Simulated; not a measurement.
# Charge state 0 of V_C in SiC (F-43m), part 2 of 2

One charge state (0) of a vacancy in SiC (F-43m), run in a cell of 96 host atoms with 1 C taken out.

Plane-wave PAW DFT, r2SCAN; relaxation and single points of a defect supercell.

So far: The starting structure; Relaxing the atoms, r2SCAN.

**3. Levels and charges at this geometry**

Level of this step: plane-wave PAW DFT, r2SCAN; single point of a neutral defect supercell on the structure relaxed with r2SCAN; PAW set soft_1.

The relaxed structure is kept and the sampling changed to a 2×2×2 shifted mesh. This run also reports how far each state near the gap is spread.

The sampling is now a 2×2×2 shifted mesh.

Contents of q0.point/input.yaml:

```yaml
crystal:
  checkpoint: "../q0.relax_smeared.run"
  host: checkpoint
basis:
  ecutwfc: 500
  xc_grid: 2
hamiltonian:
  xc: r2scan
  pseudopotentials: { kind: paw, paw: { folder: soft_1 } }
kpoints:
  mp_grid: { grid: [2, 2, 2], shift: [0.5, 0.5, 0.5] }
scf:
  occupations: { method: fermi_dirac, width: 0.01 }
  max_iter: 100
output:
  forces: true
  eigenvalues: true
  charged_corrections:
    epsilon: 7.06
    static_epsilon: 10.43
    defect_position: [0.416667, 0.5625, 0.5625]
  eigenstates: { localisation: true }
  populations: true
  band_densities: [{ bands: [v1, v1] }, { bands: [c1, c1] }]
  write_density: true
  write_potential: true
  volumetric_format: npy
checkpoint:
  read: "../q0.relax_smeared.run"
  write: "../q0.point.run"
  compress: false
  write_wavefunctions: false
  write_every: 100000
```

On the command line:

```bash
$ dft run input.yaml --threads 4 --pin off --max-ram 15073MiB --backend cpu --events-out ev --progress --plain --runs-dir out
```

Numbers of over 12 decimals in the logs are rounded to 6 here.

The program printed:

```text
[...]
crystal.checkpoint: the structure is that of <dir>, a `relax` run, at its step 14: its result, under r2scan at a charge of 0 e; 95 atoms read, 0 with a starting moment; crystal.structure_sha256 for this input is
[...]
Crystal: 95 atoms, lattice volume = 992.252 Å³
Basis set: ecut = 500 eV, 25191 PW (Γ), exchange–correlation on 144×180×180 points (8 copies of the dense FFT grid, shifted against one another)
Bands: 285, of which v1, the nominal top of the filled ones, is band 190 counted from 1 (189 counted from 0)
Symmetry: 1 space group operations
[...]
k-points: 4 of 8 (time reversal used)
[...]
SCF iter   6: F=-42527.231850 eV  HF=-42527.231850 eV  |F-HF|=9.82e-10  |Δ(HF+E_count)|=   1.30e-7  Δρ=1.35e-6  dr2=1.86e-8  dr2_τ=2.12e-9  ethr=2.63e-11  ⟨swp⟩=16.0  Hψ=8874  notcnv=0
SCF 1 converged in 6 iterations: F = -42527.231850 eV  dr2 = 1.86e-8
[...]
SCF converged after 6 iterations
Free energy (F): -42527.231850 eV
[...]
Internal energy: -42527.231850 eV  (E = F + TS)
E sigma→0 (E₀):  -42527.231850 eV
Fermi energy:    10.981891 eV
[...]
--- Forces (eV/Å), atoms counted from 1 ---
  atom   1  Si     0.05845779    -0.01001635    -0.01004106
  atom   2  C     -0.04402487     0.00299119     0.00292036
  [... 19 atoms left out ...]
  atom  22  C     -0.06827348     0.02142359     0.02216713
  [... 23 atoms left out ...]
  atom  46  C     -0.07723600     0.03863004     0.00494892
  [... 1 atom left out ...]
  atom  48  C      0.00046199    -0.00218564     0.00393987
  [... 3 atoms left out ...]
  atom  52  C     -0.07550811     0.00596852     0.03902703
  atom  53  Si     0.04390706    -0.01813852    -0.01923291
  atom  54  Si     0.05707847    -0.05754733     0.13923947
  [... 4 atoms left out ...]
  atom  59  C      0.00099360     0.00351604    -0.00307889
  atom  60  Si     0.05674177     0.14685275    -0.04964545
  [... 23 atoms left out ...]
  atom  84  Si     0.01951635    -0.01394611    -0.01023790
  atom  85  C     -0.07808847    -0.01306712    -0.01493768
  [... 10 atoms left out ...]
  max |Σ_I F_I| component: 1.15e-2 eV/Å
--- Band table (eV) ---
[...]
[... further k-points left out ...]
--- Löwdin populations: 95 sites ---
  site symbol       q [e]
     0     Si      2.9494
     1      C      4.9707
  [... 19 atoms left out ...]
    21      C      4.9197
  [... 23 atoms left out ...]
    45      C      4.9622
  [... 1 atom left out ...]
    47      C      4.9247
  [... 3 atoms left out ...]
    51      C      4.9622
    52     Si      3.2631
    53     Si      3.2663
  [... 4 atoms left out ...]
    58      C      4.9247
    59     Si      3.2663
  [... 23 atoms left out ...]
    83     Si      3.2661
    84      C      4.9201
  [... 10 atoms left out ...]
  spilling = 0.010167 (of n_electrons = 380.000000)
--- Band densities, each state counted as filled ---
  window                                       electrons  max residual (eV)  cut levels
  bands: [v1, v1]                               2.000000             2.7e-9           0
  bands: [c1, c1]                               2.000000             4.7e-4           0
```

Elapsed: 2 min, on 4 threads of Arm Neoverse V2, shared host; peak memory 6.5 GiB; 7.8 min of CPU time.

Under r2SCAN at a 2×2×2 shifted mesh the largest force component on this structure is 0.15 eV/Å, so it isn't at rest in these settings.

States next to the filling edge at the first k-point, on the run's own zero (eigenstates.tsv). The participation number counts the atoms that a state is spread over, of 95; bands count from 0.

```
spin  band  energy (eV)  occupation  participation  largest share on  share
both   184        8.730        2.00           59.7               C65   0.03
both   185        8.757        2.00           63.1               C16   0.03
both   186        8.878        2.00           63.3                C4   0.03
both   187        9.079        2.00           63.7               C34   0.03
both   188        9.160        2.00           56.7                C8   0.03
both   189       10.567        2.00           15.0              Si84   0.12
both   190       11.379        0.00           80.2              Si53   0.04
both   191       11.900        0.00           12.7              Si53   0.18
both   192       12.204        0.00           12.0              Si54   0.18
both   193       12.403        0.00           89.4              Si54   0.02
both   194       12.477        0.00           87.8              Si84   0.02
```

Under r2SCAN at the first k-point of a 2×2×2 shifted mesh, the highest filled state is spread over 15 of 95 atoms, and the lowest empty one, 0.81 eV above it, is spread over 80 of 95 atoms.

Valence electrons by atom (Löwdin), nearest atoms first, with the excess over far atoms of the same element, which can also hold differences between inequivalent host sites (the log counts sites from 0):

```
atom  distance from the centre (Å)  electrons  excess
Si54                          1.85      3.266   0.317
Si60                          1.85      3.266   0.318
Si53                          1.86      3.263   0.314
Si84                          1.87      3.266   0.317
 C48                          2.96      4.925  -0.046
 C59                          2.96      4.925  -0.046
 C85                          3.00      4.920  -0.050
 C22                          3.00      4.920  -0.051
```

Smooth density of the highest filled band in the bc plane at fractional x = 0.417, through the centre, with atoms of C and Si within 0.45 Å of it.

Ten steps, logarithmic in the rise over the least value, from '0' (0.00 Å⁻³) to '9' (0.12 Å⁻³), each cell a mean:
```
00000000000000013443221000000000000
00000000111000013565421000000000000
00000000012200001367642000000000000
11000000002330013347752100000000000
00011000133332013578741000000000000
00001000123421111246764321000000000
00000000001110134444332233200000000
00000011001000014677764113310000000
10111123213310222367887522431221111
43342235565662356534788752675654322
45555335676785378875368873588676543
23334323555366458998525764256545653
11111211232124435899741354223322343
00000000000002343356652022210110011
00000000000001234565321000111000000
11000000000000012478752001223320000
01010000001100001346753101343332100
00001000000000012467741100233112110
00000000000000001356653100011000100
00000000000000001233332100000000000
00000000010000001244321100010000000
01100000001000001245531000011100000
00010000000100001245421000000000000
00000000000110001234531000000100000
```
Columns run along b (12.3 Å), rows up along c (12.3 Å). Atoms in or near the plane, at fractional coordinates: C at (0.06, 0.06), C at (0.06, 0.31), C at (0.06, 0.56), C at (0.07, 0.81), C at (0.31, 0.06), C at (0.31, 0.31), C at (0.31, 0.56), C at (0.32, 0.80), C at (0.56, 0.06), C at (0.56, 0.31), Si at (0.49, 0.49), C at (0.57, 0.81), C at (0.81, 0.07), C at (0.80, 0.32) and more.

Smooth density of the lowest empty band in the bc plane at fractional x = 0.417, through the centre, with atoms of C and Si within 0.45 Å of it.

Values in units of 1e-2 Å⁻³, 13 rows by 16 columns, each cell a mean:
```
0.1 0.0 0.4 1.1 0.4 0.0 0.1 0.2 0.4 0.1 0.1 0.1 0.1 0.0 0.1 0.2
0.1 0.1 0.2 0.6 0.6 0.2 0.2 0.1 0.4 0.4 0.1 0.0 0.1 0.1 0.0 0.0
0.1 0.1 0.1 0.1 0.3 1.4 0.7 0.1 0.4 0.7 0.2 0.1 0.2 0.3 0.1 0.1
0.1 0.0 0.1 0.2 0.3 0.4 0.3 1.6 1.7 0.3 0.1 0.1 0.1 0.0 0.1 0.1
0.1 0.1 0.1 0.1 0.3 0.1 0.4 1.9 2.9 0.9 0.2 0.1 0.3 0.2 0.1 0.1
0.2 0.4 0.1 0.4 0.5 0.7 0.4 1.3 0.8 0.5 1.5 0.8 0.6 0.6 0.4 0.1
0.2 0.3 0.1 0.3 0.4 0.3 0.3 0.8 1.6 1.2 2.9 2.6 0.3 0.2 0.2 0.4
0.1 0.0 0.0 0.1 0.1 0.0 0.1 0.2 0.5 0.7 0.7 0.6 0.4 0.3 0.1 0.1
0.1 0.1 0.1 0.0 0.2 0.3 0.1 0.1 0.6 0.5 0.1 0.2 1.4 0.8 0.1 0.0
0.1 0.1 0.1 0.1 0.1 0.2 0.1 0.2 0.5 0.4 0.2 0.3 0.2 0.4 0.8 0.6
0.1 0.1 0.1 0.1 0.1 0.0 0.0 0.1 0.2 0.2 0.1 0.2 0.1 0.1 0.6 0.9
0.2 0.6 0.2 0.0 0.1 0.1 0.0 0.1 0.4 0.2 0.1 0.0 0.1 0.1 0.1 0.1
0.2 0.4 0.1 0.1 0.1 0.1 0.1 0.1 0.3 0.2 0.1 0.1 0.1 0.1 0.1 0.1
```
Columns run along b (12.3 Å), rows up along c (12.3 Å). Atoms in or near the plane, at fractional coordinates: C at (0.06, 0.06), C at (0.06, 0.31), C at (0.06, 0.56), C at (0.07, 0.81), C at (0.31, 0.06), C at (0.31, 0.31), C at (0.31, 0.56), C at (0.32, 0.80), C at (0.56, 0.06), C at (0.56, 0.31), Si at (0.49, 0.49), C at (0.57, 0.81), C at (0.81, 0.07), C at (0.80, 0.32) and more.

Electrostatic potential energy in the bc plane at fractional x = 0.417, through the centre, with atoms of C and Si within 0.45 Å of it. With pseudopotentials it is smooth inside the atoms' cores, unlike the true potential.

Ten even steps from '0' (-44 eV) to '9' (13 eV), each cell a mean:
```
47899975347999974358999864468999853
67899998667899997668999987678999987
87899999988999999877999999878999999
62269999963479999841379999721489999
72006888871016999851028888840048888
67546875577426886677558854676468755
47899975357889986457999864468999853
67899998667999998767899997678999987
87899999877899999999999999878999999
52269999841379999999999999721489999
72016888851028877899999878840048888
77547865576457743479999755686568755
47899974357999853347999875579999853
67899998667999986457999998889999987
87899999988999999878999999768999999
52269999841379999832489999511599999
72016888861027888840048888730168888
77547865577447865676458754677678755
47999974357999864358999864468999853
67999998667999997668999987678999987
87899999988899999878999999878999999
62269999842379999832489999721489999
72016888861027888850038888830058888
77546875577447865676458755676468755
```
Columns run along b (12.3 Å; values clipped at the 3rd and 97th percentile), rows up along c (12.3 Å). Atoms in or near the plane, at fractional coordinates: C at (0.06, 0.06), C at (0.06, 0.31), C at (0.06, 0.56), C at (0.07, 0.81), C at (0.31, 0.06), C at (0.31, 0.31), C at (0.31, 0.56), C at (0.32, 0.80), C at (0.56, 0.06), C at (0.56, 0.31), Si at (0.49, 0.49), C at (0.57, 0.81), C at (0.81, 0.07), C at (0.80, 0.32) and more.

From the caveats of place-levels on the r2SCAN run of this state at a 2×2×2 shifted mesh, each cut to its opening words:

- charge 0: its sublattices stand up to 0.0025 Å off the host's, which by the two runs' forces adds about -0.01 eV to its energy against the host's, and moves the band [...]

**4. Outcome**

- charge: 0
- total moment: none, the run has no spin polarisation
- energy gained in the first finished relaxation of this state as set up: 3.58 eV, from the randomly displaced start
- largest displacement from the ideal sites: 0.20 Å
- atoms nearest to the centre: Si 1.85, Si 1.85, Si 1.86, Si 1.87, C 2.96, C 2.96, C 3.00, C 3.00 Å
- highest filled state at the first k-point: spread over 15 of 95 atoms
- lowest empty state at the first k-point: 0.81 eV above it, spread over 80 of 95 atoms

At charge 0 the cell relaxes by 3.58 eV from its start (a figure that depends in part on that start) in its first finished relaxation; after the last one (r2SCAN) atoms stand up to 0.20 Å from the ideal sites; at the first k-point the highest filled state is spread over 15 of 95 atoms and the lowest empty one lies 0.81 eV above it. place-levels (r2SCAN) holds charge 0 at 0 μB (lowest) and 2 μB (0.12 eV over the lowest), and puts (+1/0) at 1.59 eV and (0/−1) at 1.96 eV (with band filling) (no change of the lowest state) above the valence top, with a gap of 1.70 eV. The energy fell by 3.576 eV from the randomly displaced start; against the sites as typed, Si60 ends farthest off, by 0.20 Å, once the mean shift is taken out. Fixed occupations did not converge here, and a width of 0.01 eV did. Keep in mind: r2SCAN makes the gap too small and tends to spread out bound carriers; force components of up to 0.15 eV/Å remain in a run at the final settings.

[Logs are printed without paths, hosts, clocks, repeated set-up lines and the standing remarks that a program may print on its own settings, such as how far it seeks lower states.]

[Hosts, paths, dates, database ids (printed as entryN), source tags and the programs' standing remarks are cut or masked in the printed files.]

[A defect's name tells the site on which it was built; relaxed atoms can leave that site.]

[For some hosts the program warned that the k-mesh of the response run may be too coarse for force constants and the static dielectric constant; such warnings are not shown here.]
